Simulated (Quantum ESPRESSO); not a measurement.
# Angle-resolved view of the (100) face of bcc Be (8-atom slab), part 6 of 8

Aim: the bands that angle-resolved photoemission would see on the (100) face of bcc Be (8-atom slab), and the vacuum level.

Quantum ESPRESSO 7.5; DFT, PBEsol, plane waves, ultrasoft GBRV pseudopotentials, scalar-relativistic.

So far. Step 2 (The crystal that the slab is cut from): The run ends at a pressure of -1.94 GPa. Step 6 (Projected DOS and spectra): The DOS rests on a finite mesh, so a small value at the Fermi level is uncertain. At the Fermi level the DOS is 1.04 states/eV a cell, and on the broadened curves Be 2p holds 87 % of the total there.

This is not the structure that Be takes at ambient pressure and room temperature (hexagonal, No. 194); it is a model or a phase of other conditions.

### 7. Bands by layer

The bands are solved at chosen points on the fixed potential, and their plane-wave coefficients give each state's share by layer.

Input file bands.in:

```
&control
  calculation = 'bands'
  prefix = 'pes'
  outdir = './tmp'
  pseudo_dir = './pp'
  verbosity = 'high'
/
&system
  ibrav = 0
  nat = 8
  ntyp = 1
  ecutwfc = 40.0
  ecutrho = 200.0
  occupations = 'smearing'
  nbnd = 24
  smearing = 'fd'
  degauss = 0.00367
/
&electrons
  conv_thr = 4.8e-08
  mixing_beta = 0.3
  electron_maxstep = 120
  mixing_mode = 'local-TF'
  diago_full_acc = .true.
/
ATOMIC_SPECIES
Be 9.0122 be_pbesol_v1.4.uspp.F.UPF
CELL_PARAMETERS angstrom
 2.506242000 0.000000000 0.000000000
 0.000000000 2.506242000 0.000000000
 0.000000000 0.000000000 21.771847040
ATOMIC_POSITIONS crystal
Be 1.000000000 1.000000000 0.699693630
Be 0.500000000 0.500000000 0.644725230
Be 1.000000000 1.000000000 0.586709830
Be 0.500000000 0.500000000 0.528778470
Be 1.000000000 1.000000000 0.471221530
Be 0.500000000 0.500000000 0.413290170
Be 1.000000000 1.000000000 0.355274770
Be 0.500000000 0.500000000 0.300306370
K_POINTS crystal
48
 0.50000000 0.50000000 0.00000000 1
 0.47500000 0.47500000 0.00000000 1
 0.45000000 0.45000000 0.00000000 1
 0.42500000 0.42500000 0.00000000 1
 0.40000000 0.40000000 0.00000000 1
 0.37500000 0.37500000 0.00000000 1
 ! [... 40 more points ...]
 0.50000000 0.42857143 0.00000000 1
 0.50000000 0.46428571 0.00000000 1
```

Command:

```
$ OMP_NUM_THREADS=1 mpirun -n 4 pw.x -nk 4 -in bands.in > bands.out
```

The program printed:

```text
[banner, memory and clock lines left out]
Program PWSCF v.7.5 starts

          URL

     Atomic positions and unit cell read from directory:
     ./tmp/pes.save/

     Message from routine setup:
     using ibrav=0 with symmetry is DISCOURAGED, use correct ibrav instead

     G-vector sticks info

     bravais-lattice index     =            0
     lattice parameter (alat)  =       4.7361  a.u.
     unit-cell volume          =     922.8644 (a.u.)^3
     number of atoms/cell      =            8
     number of atomic types    =            1
     number of electrons       =        32.00
     number of Kohn-Sham states=           24
     kinetic-energy cutoff     =      40.0000  Ry
     charge density cutoff     =     200.0000  Ry
     Exchange-correlation= SLA  PW   PSX  PSC
                           (   1   4  10   8   0   0   0)

     celldm(1)=   4.736111  celldm(2)=   0.000000  celldm(3)=   0.000000
     celldm(4)=   0.000000  celldm(5)=   0.000000  celldm(6)=   0.000000

     crystal axes: (cart. coord. in units of alat)
               a(1) = (   1.000000   0.000000   0.000000 )
               a(2) = (   0.000000   1.000000   0.000000 )
               a(3) = (   0.000000   0.000000   8.687049 )

     reciprocal axes: (cart. coord. in units 2 pi/alat)
               b(1) = (  1.000000  0.000000  0.000000 )
               b(2) = (  0.000000  1.000000  0.000000 )
               b(3) = (  0.000000  0.000000  0.115114 )

     PseudoPot. # 1 for Be read from file:
     ./pp/be_pbesol_v1.4.uspp.F.UPF
     Pseudo is Ultrasoft, Zval =  4.0
     Generated by new atomic code, or converted to UPF format
     Using radial grid of  769 points,  6 beta functions with:
                l(1) =   0
                l(2) =   0
                l(3) =   0
                l(4) =   1
                l(5) =   1
                l(6) =   2
     Q(r) pseudized with 10 coefficients,  rinner =    1.000   1.000   1.000
                                                       1.000   1.000

     atomic species   valence    mass     pseudopotential
     Be                4.00     9.01220     Be( 1.00)

     16 Sym. Ops., with inversion, found ( 8 have fractional translation)

                                    s                        frac. trans.

      isym =  1     identity

 cryst.   s( 1) = (     1          0          0      )
                  (     0          1          0      )
                  (     0          0          1      )

 cart.    s( 1) = (  1.0000000  0.0000000  0.0000000 )
                  (  0.0000000  1.0000000  0.0000000 )
                  (  0.0000000  0.0000000  1.0000000 )

      isym =  2     180 deg rotation - cart. axis [0,0,1]

 cryst.   s( 2) = (    -1          0          0      )
                  (     0         -1          0      )
                  (     0          0          1      )

 cart.    s( 2) = ( -1.0000000  0.0000000  0.0000000 )
                  (  0.0000000 -1.0000000  0.0000000 )
                  (  0.0000000  0.0000000  1.0000000 )

      isym =  3     180 deg rotation - cart. axis [0,1,0]

 cryst.   s( 3) = (    -1          0          0      )    f =(  0.5000000 )
                  (     0          1          0      )       (  0.5000000 )
                  (     0          0         -1      )       (  0.0000000 )

 cart.    s( 3) = ( -1.0000000  0.0000000  0.0000000 )    f =(  0.5000000 )
                  (  0.0000000  1.0000000  0.0000000 )       (  0.5000000 )
                  (  0.0000000  0.0000000 -1.0000000 )       (  0.0000000 )

      isym =  4     180 deg rotation - cart. axis [1,0,0]

 cryst.   s( 4) = (     1          0          0      )    f =(  0.5000000 )
                  (     0         -1          0      )       (  0.5000000 )
                  (     0          0         -1      )       (  0.0000000 )

 cart.    s( 4) = (  1.0000000  0.0000000  0.0000000 )    f =(  0.5000000 )
                  (  0.0000000 -1.0000000  0.0000000 )       (  0.5000000 )
                  (  0.0000000  0.0000000 -1.0000000 )       (  0.0000000 )

      isym =  5     180 deg rotation - cart. axis [1,1,0]

 cryst.   s( 5) = (     0          1          0      )    f =(  0.5000000 )
                  (     1          0          0      )       (  0.5000000 )
                  (     0          0         -1      )       (  0.0000000 )

 cart.    s( 5) = (  0.0000000  1.0000000  0.0000000 )    f =(  0.5000000 )
                  (  1.0000000  0.0000000  0.0000000 )       (  0.5000000 )
                  (  0.0000000  0.0000000 -1.0000000 )       (  0.0000000 )

      isym =  6     180 deg rotation - cart. axis [1,-1,0]

 cryst.   s( 6) = (     0         -1          0      )    f =(  0.5000000 )
                  (    -1          0          0      )       (  0.5000000 )
                  (     0          0         -1      )       (  0.0000000 )

 cart.    s( 6) = (  0.0000000 -1.0000000  0.0000000 )    f =(  0.5000000 )
                  ( -1.0000000  0.0000000  0.0000000 )       (  0.5000000 )
                  (  0.0000000  0.0000000 -1.0000000 )       (  0.0000000 )

      isym =  7      90 deg rotation - cart. axis [0,0,-1]

 cryst.   s( 7) = (     0         -1          0      )
                  (     1          0          0      )
                  (     0          0          1      )

 cart.    s( 7) = (  0.0000000  1.0000000  0.0000000 )
                  ( -1.0000000  0.0000000  0.0000000 )
                  (  0.0000000  0.0000000  1.0000000 )

      isym =  8      90 deg rotation - cart. axis [0,0,1]

 cryst.   s( 8) = (     0          1          0      )
                  (    -1          0          0      )
                  (     0          0          1      )

 cart.    s( 8) = (  0.0000000 -1.0000000  0.0000000 )
                  (  1.0000000  0.0000000  0.0000000 )
                  (  0.0000000  0.0000000  1.0000000 )

      isym =  9     inversion

 cryst.   s( 9) = (    -1          0          0      )    f =(  0.5000000 )
[...]
cart.    s( 9) = ( -1.0000000  0.0000000  0.0000000 )    f =(  0.5000000 )
[...]
isym = 10     inv. 180 deg rotation - cart. axis [0,0,1]

 cryst.   s(10) = (     1          0          0      )    f =(  0.5000000 )
[...]
cart.    s(10) = (  1.0000000  0.0000000  0.0000000 )    f =(  0.5000000 )
[...]
isym = 11     inv. 180 deg rotation - cart. axis [0,1,0]

 cryst.   s(11) = (     1          0          0      )
[...]
cart.    s(11) = (  1.0000000  0.0000000  0.0000000 )
[...]
isym = 12     inv. 180 deg rotation - cart. axis [1,0,0]

 cryst.   s(12) = (    -1          0          0      )
[...]
6        Be     tau(   6) = (  0.5000000  0.5000000  0.4132902  )
         7        Be     tau(   7) = (  1.0000000  1.0000000  0.3552748  )
         8        Be     tau(   8) = (  0.5000000  0.5000000  0.3003064  )

     number of k points=    48  Fermi-Dirac smearing, width (Ry)=  0.0037
                       cart. coord. in units 2pi/alat
        k(    1) = (   0.5000000   0.5000000   0.0000000), wk =   0.0416667
        k(    2) = (   0.4750000   0.4750000   0.0000000), wk =   0.0416667
        k(    3) = (   0.4500000   0.4500000   0.0000000), wk =   0.0416667
        k(    4) = (   0.4250000   0.4250000   0.0000000), wk =   0.0416667
        k(    5) = (   0.4000000   0.4000000   0.0000000), wk =   0.0416667
        k(    6) = (   0.3750000   0.3750000   0.0000000), wk =   0.0416667
        k(    7) = (   0.3500000   0.3500000   0.0000000), wk =   0.0416667
        k(    8) = (   0.3250000   0.3250000   0.0000000), wk =   0.0416667
        k(    9) = (   0.3000000   0.3000000   0.0000000), wk =   0.0416667
        k(   10) = (   0.2750000   0.2750000   0.0000000), wk =   0.0416667
        k(   11) = (   0.2500000   0.2500000   0.0000000), wk =   0.0416667
        k(   12) = (   0.2250000   0.2250000   0.0000000), wk =   0.0416667
        k(   13) = (   0.2000000   0.2000000   0.0000000), wk =   0.0416667
        k(   14) = (   0.1750000   0.1750000   0.0000000), wk =   0.0416667
        k(   15) = (   0.1500000   0.1500000   0.0000000), wk =   0.0416667
        k(   16) = (   0.1250000   0.1250000   0.0000000), wk =   0.0416667
[...]
cryst. coord.
[...]
k(   41) = (   0.5000000   0.2142857   0.0000000), wk =   0.0416667
        k(   42) = (   0.5000000   0.2500000   0.0000000), wk =   0.0416667
        k(   43) = (   0.5000000   0.2857143   0.0000000), wk =   0.0416667
        k(   44) = (   0.5000000   0.3214286   0.0000000), wk =   0.0416667
        k(   45) = (   0.5000000   0.3571429   0.0000000), wk =   0.0416667
        k(   46) = (   0.5000000   0.3928571   0.0000000), wk =   0.0416667
        k(   47) = (   0.5000000   0.4285714   0.0000000), wk =   0.0416667
        k(   48) = (   0.5000000   0.4642857   0.0000000), wk =   0.0416667

     Dense  grid:    44109 G-vectors     FFT dimensions: (  24,  24, 192)

     Smooth grid:    31713 G-vectors     FFT dimensions: (  20,  20, 180)

     Dynamical RAM for                 wfc:       1.44 MB

     Dynamical RAM for     wfc (w. buffer):       1.44 MB

     Dynamical RAM for           str. fact:       0.67 MB

     Dynamical RAM for           local pot:       0.00 MB

     Dynamical RAM for          nlocal pot:       6.74 MB

     Dynamical RAM for                qrad:       1.14 MB

     Dynamical RAM for          rho,v,vnew:       4.55 MB

     Dynamical RAM for           G-vectors:       2.77 MB

     Dynamical RAM for          h,s,v(r/c):       0.11 MB

     Dynamical RAM for          <psi|beta>:       0.04 MB

     Dynamical RAM for                 psi:       2.89 MB

     Dynamical RAM for                hpsi:       2.89 MB

     Dynamical RAM for                spsi:       2.89 MB

     Dynamical RAM for      wfcinit/wfcrot:       2.90 MB

     Dynamical RAM for           addusdens:      22.04 MB

     The potential is recalculated from file :
     ./tmp/pes.save/charge-density

     negative rho (up, down):  4.744E-05 0.000E+00
     Starting wfcs are   40 randomized atomic wfcs

     Band Structure Calculation
     Davidson diagonalization with overlap

     Computing kpt #:     1  of    12 on this pool

     Computing kpt #:     2  of    12 on this pool

     Computing kpt #:     3  of    12 on this pool

     Computing kpt #:     4  of    12 on this pool

     Computing kpt #:     5  of    12 on this pool

     Computing kpt #:     6  of    12 on this pool

     Computing kpt #:     7  of    12 on this pool

     Computing kpt #:     8  of    12 on this pool

     Computing kpt #:     9  of    12 on this pool

     Computing kpt #:    10  of    12 on this pool

     Computing kpt #:    11  of    12 on this pool

     Computing kpt #:    12  of    12 on this pool

     ethr =  1.50E-10,  avg # of iterations = 36.2

     End of band structure calculation

          k = 0.5000 0.5000 0.0000 (  3932 PWs)   bands (ev):

   -97.7301 -97.7301 -97.0850 -97.0850 -96.9897 -96.9897 -96.7372 -96.7372
    -2.0517  -2.0517  -1.1544  -1.1544   0.3148   0.3148   2.3941   2.3941
     3.2461   3.2461   3.3306   3.3306   3.4223   3.4223   5.0001   5.0001

          k = 0.4750 0.4750 0.0000 (  3948 PWs)   bands (ev):

   -97.7302 -97.7301 -97.0851 -97.0850 -96.9899 -96.9897 -96.7373 -96.7373
    -2.1971  -2.0229  -1.3177  -1.1257   0.1076   0.3434   2.0284   2.4225
     3.2705   3.2782   3.3876   3.4060   3.5271   3.7507   4.9545   5.0283

          k = 0.4500 0.4500 0.0000 (  3954 PWs)   bands (ev):

   -97.7303 -97.7302 -97.0852 -97.0851 -96.9901 -96.9896 -96.7375 -96.7374
    -2.5809  -1.9367  -1.7378  -1.0397  -0.3895   0.4291   1.3794   2.5077
     2.8999   3.2714   3.5382   3.5496   4.0659   4.3739   5.1128   5.1818

          k = 0.4250 0.4250 0.0000 (  3952 PWs)   bands (ev):

   -97.7304 -97.7303 -97.0853 -97.0853 -96.9906 -96.9894 -96.7376 -96.7375
    -3.1034  -2.2938  -1.7931  -1.0045  -0.8964   0.5719   0.6912   2.3616
     2.6496   3.2021   3.5549   3.5688   4.8471   5.1750   5.2536   5.7956

          k = 0.4000 0.4000 0.0000 (  3954 PWs)   bands (ev):

   -97.7306 -97.7305 -97.0856 -97.0854 -96.9913 -96.9890 -96.7378 -96.7378
    -3.6869  -2.9016  -1.6492  -1.5923  -0.6959   0.0133   0.7716   1.7680
     2.8480   2.9910   3.5109   3.5195   5.4503   5.7891   6.1156   6.5884

          k = 0.3750 0.3750 0.0000 (  3956 PWs)   bands (ev):

   -97.7308 -97.7307 -97.0858 -97.0857 -96.9922 -96.9886 -96.7380 -96.7380
[...]
k = 0.3500 0.3500 0.0000 (  3965 PWs)   bands (ev):

[...]
k = 0.3250 0.3250 0.0000 (  3965 PWs)   bands (ev):

[...]
k = 0.3000 0.3000 0.0000 (  3949 PWs)   bands (ev):

[...]
k = 0.2750 0.2750 0.0000 (  3933 PWs)   bands (ev):

[...]
k = 0.2500 0.2500 0.0000 (  3925 PWs)   bands (ev):

[...]
k = 0.2250 0.2250 0.0000 (  3913 PWs)   bands (ev):

[...]
k = 0.2000 0.2000 0.0000 (  3933 PWs)   bands (ev):

[...]
k = 0.1750 0.1750 0.0000 (  3929 PWs)   bands (ev):

[...]
k = 0.1500 0.1500 0.0000 (  3937 PWs)   bands (ev):

[...]
k = 0.1250 0.1250 0.0000 (  3947 PWs)   bands (ev):

[...]
k = 0.5000 0.2143 0.0000 (  3944 PWs)   bands (ev):

[...]
k = 0.5000 0.2500 0.0000 (  3938 PWs)   bands (ev):

[...]
k = 0.5000 0.2857 0.0000 (  3944 PWs)   bands (ev):

[...]
k = 0.5000 0.3214 0.0000 (  3936 PWs)   bands (ev):

[...]
k = 0.5000 0.3571 0.0000 (  3952 PWs)   bands (ev):

[...]
k = 0.5000 0.3929 0.0000 (  3952 PWs)   bands (ev):

[...]
-2.5268  -2.5268  -1.6953  -1.6953  -0.3802  -0.3802   1.3207   1.3207
     3.8244   3.8244   4.1156   4.1156   4.1617   4.1617   5.2638   5.2638

          k = 0.5000 0.4286 0.0000 (  3950 PWs)   bands (ev):

   -97.7302 -97.7302 -97.0852 -97.0852 -96.9899 -96.9899 -96.7374 -96.7374
    -2.2819  -2.2819  -1.4191  -1.4191  -0.0342  -0.0342   1.7849   1.7849
     3.6583   3.6583   3.7366   3.7366   3.7646   3.7646   5.0293   5.0293

          k = 0.5000 0.4643 0.0000 (  3946 PWs)   bands (ev):

   -97.7301 -97.7301 -97.0851 -97.0851 -96.9898 -96.9898 -96.7373 -96.7373
    -2.1127  -2.1127  -1.2252  -1.2252   0.2192   0.2192   2.1951   2.1951
     3.3545   3.3545   3.4440   3.4440   3.5591   3.5591   4.9737   4.9737

     XML data file, pseudopotentials, collected wavefunctions

                                        0.00s GPU  (     525 calls)
```

It took 8.7 s on 4 MPI ranks of Intel Xeon 6975P-C (Granite Rapids), shared host.

A(k,E), total over k along the path and E. Zero: Fermi level.

Values in eV⁻¹, 12 rows by 16 columns, each cell a mean:
```
1.37 0.57 0.61 0.65 0.96 0.81 0.80 0.94 0.83 0.67 1.21 1.53 1.25 0.83 2.81 1.23
4.15 2.29 1.84 1.45 1.56 0.39 0.19 0.24 1.30 1.01 0.74 0.69 1.12 1.75 2.19 4.87
2.51 2.01 1.19 1.23 0.98 0.85 0.90 0.92 0.69 1.17 1.47 1.53 1.08 0.41 0.31 1.78
1.17 0.86 1.35 1.43 0.80 0.18 0.20 0.19 0.51 0.17 0.17 0.16 0.13 0.12 0.32 1.57
0.67 1.29 1.16 1.29 0.68 0.78 0.46 0.63 1.04 0.34 0.09 0.08 0.08 0.13 1.19 0.51
1.63 1.10 1.45 1.09 0.30 0.34 0.66 0.50 0.37 0.83 0.11 0.09 0.11 0.65 1.08 1.73
1.01 1.50 1.35 0.42 0.79 0.34 0.17 0.22 0.68 1.57 0.41 0.18 0.50 1.44 1.39 0.86
1.90 1.57 0.80 0.67 0.25 0.77 0.90 0.88 0.48 0.81 1.77 1.60 1.67 1.14 1.49 2.00
1.84 1.11 0.65 0.40 0.64 0.18 0.19 0.17 0.36 0.97 1.30 0.82 1.09 1.69 2.06 1.91
0.37 0.95 0.62 0.58 0.48 0.83 0.55 0.72 0.76 0.35 1.71 1.99 1.83 2.17 1.62 0.29
0.09 0.80 0.82 0.55 0.39 0.27 0.53 0.38 0.22 0.73 1.11 2.18 2.45 1.79 0.27 0.09
0.05 0.31 0.85 0.53 0.68 0.48 0.06 0.23 0.79 0.40 0.94 2.06 1.46 0.29 0.08 0.05
```
Columns: k along the path (Å⁻¹) from 0 to 4.28; rows upwards: E (eV) from -7.7 to 2.13.

A(k,E), top over k along the path and E. Zero: Fermi level.

Values in eV⁻¹, 12 rows by 16 columns, each cell a mean:
```
0.42 0.17 0.20 0.22 0.35 0.25 0.26 0.32 0.33 0.20 0.35 0.43 0.37 0.27 0.86 0.41
1.25 0.85 0.59 0.45 0.55 0.14 0.07 0.09 0.57 0.45 0.31 0.29 0.48 0.72 0.80 1.44
0.77 0.62 0.45 0.45 0.33 0.35 0.38 0.38 0.25 0.51 0.64 0.68 0.47 0.17 0.11 0.56
0.38 0.29 0.46 0.54 0.27 0.07 0.08 0.07 0.15 0.07 0.07 0.07 0.05 0.05 0.11 0.52
0.22 0.44 0.42 0.42 0.26 0.30 0.18 0.24 0.37 0.12 0.03 0.03 0.03 0.05 0.42 0.17
0.55 0.37 0.54 0.35 0.11 0.13 0.26 0.19 0.14 0.30 0.04 0.03 0.04 0.25 0.39 0.58
0.37 0.56 0.42 0.15 0.30 0.13 0.06 0.08 0.25 0.57 0.17 0.07 0.20 0.57 0.45 0.31
0.74 0.47 0.24 0.26 0.09 0.29 0.34 0.33 0.18 0.26 0.74 0.68 0.69 0.37 0.52 0.80
0.48 0.37 0.21 0.15 0.25 0.07 0.07 0.07 0.14 0.34 0.41 0.31 0.34 0.54 0.73 0.48
0.10 0.32 0.21 0.19 0.18 0.33 0.22 0.28 0.30 0.12 0.50 0.57 0.57 0.79 0.41 0.08
0.03 0.23 0.29 0.18 0.13 0.10 0.21 0.15 0.08 0.24 0.35 0.81 0.85 0.46 0.07 0.03
0.01 0.08 0.29 0.18 0.22 0.16 0.02 0.08 0.26 0.13 0.33 0.53 0.35 0.08 0.02 0.01
```
Columns: k along the path (Å⁻¹) from 0 to 4.28; rows upwards: E (eV) from -7.7 to 2.13.

A(k,E), middle over k along the path and E. Zero: Fermi level.

Ten even steps from '_' (0.01 eV⁻¹) to '@' (2.64 eV⁻¹), each cell a mean:
```
..::..____..______............______::::::----::....::++....
..--______..__..__..____________________..__________..++--..
++--..::--::::::..________________________________..::--%%++
@@++----::......::..__________________________....______--@@
::----::__....__..____________..________________________..::
--::............______________..________________________..--
......__::__..::________________..______________________::..
__..__..........______________________________________....__
____..::__....________________....____________________..____
....::......::______________________________________..____..
::....__......____________________..________________..__::::
__..__......______________________..______________..__::..__
__....::::______________________......__________..__..::____
......::..__________..______..______....______..__..::__....
::::--....__________________________::__......____::......::
==--....____________________________....______..--::..::====
__::______..__________________________--::..::--::..::==::__
____..________________________________::--==--::..::==::____
____..__..__..______________________....::......::==::______
______..______..__________________..__..::::::::==::________
______..________..______________..____....--====::__________
______....________..__________..________..--::..____________
```
Columns: k along the path (Å⁻¹) from 0 to 4.28; rows upwards: E (eV) from -7.7 to 2.13.

[end of part 6 of 8]

[Logs are printed without paths, hosts, clocks, repeated set-up lines and the standing remarks that a program may print on its own settings, such as how far it seeks lower states.]

[Hosts, paths, dates, database ids (printed as entryN), source tags and the programs' standing remarks are cut or masked in the printed files.]

[Maps of the electrostatic potential energy from the unnamed code leave out the sawtooth potential of an applied field or a dipole correction, so their vacuum need not be flat; work functions include it.]
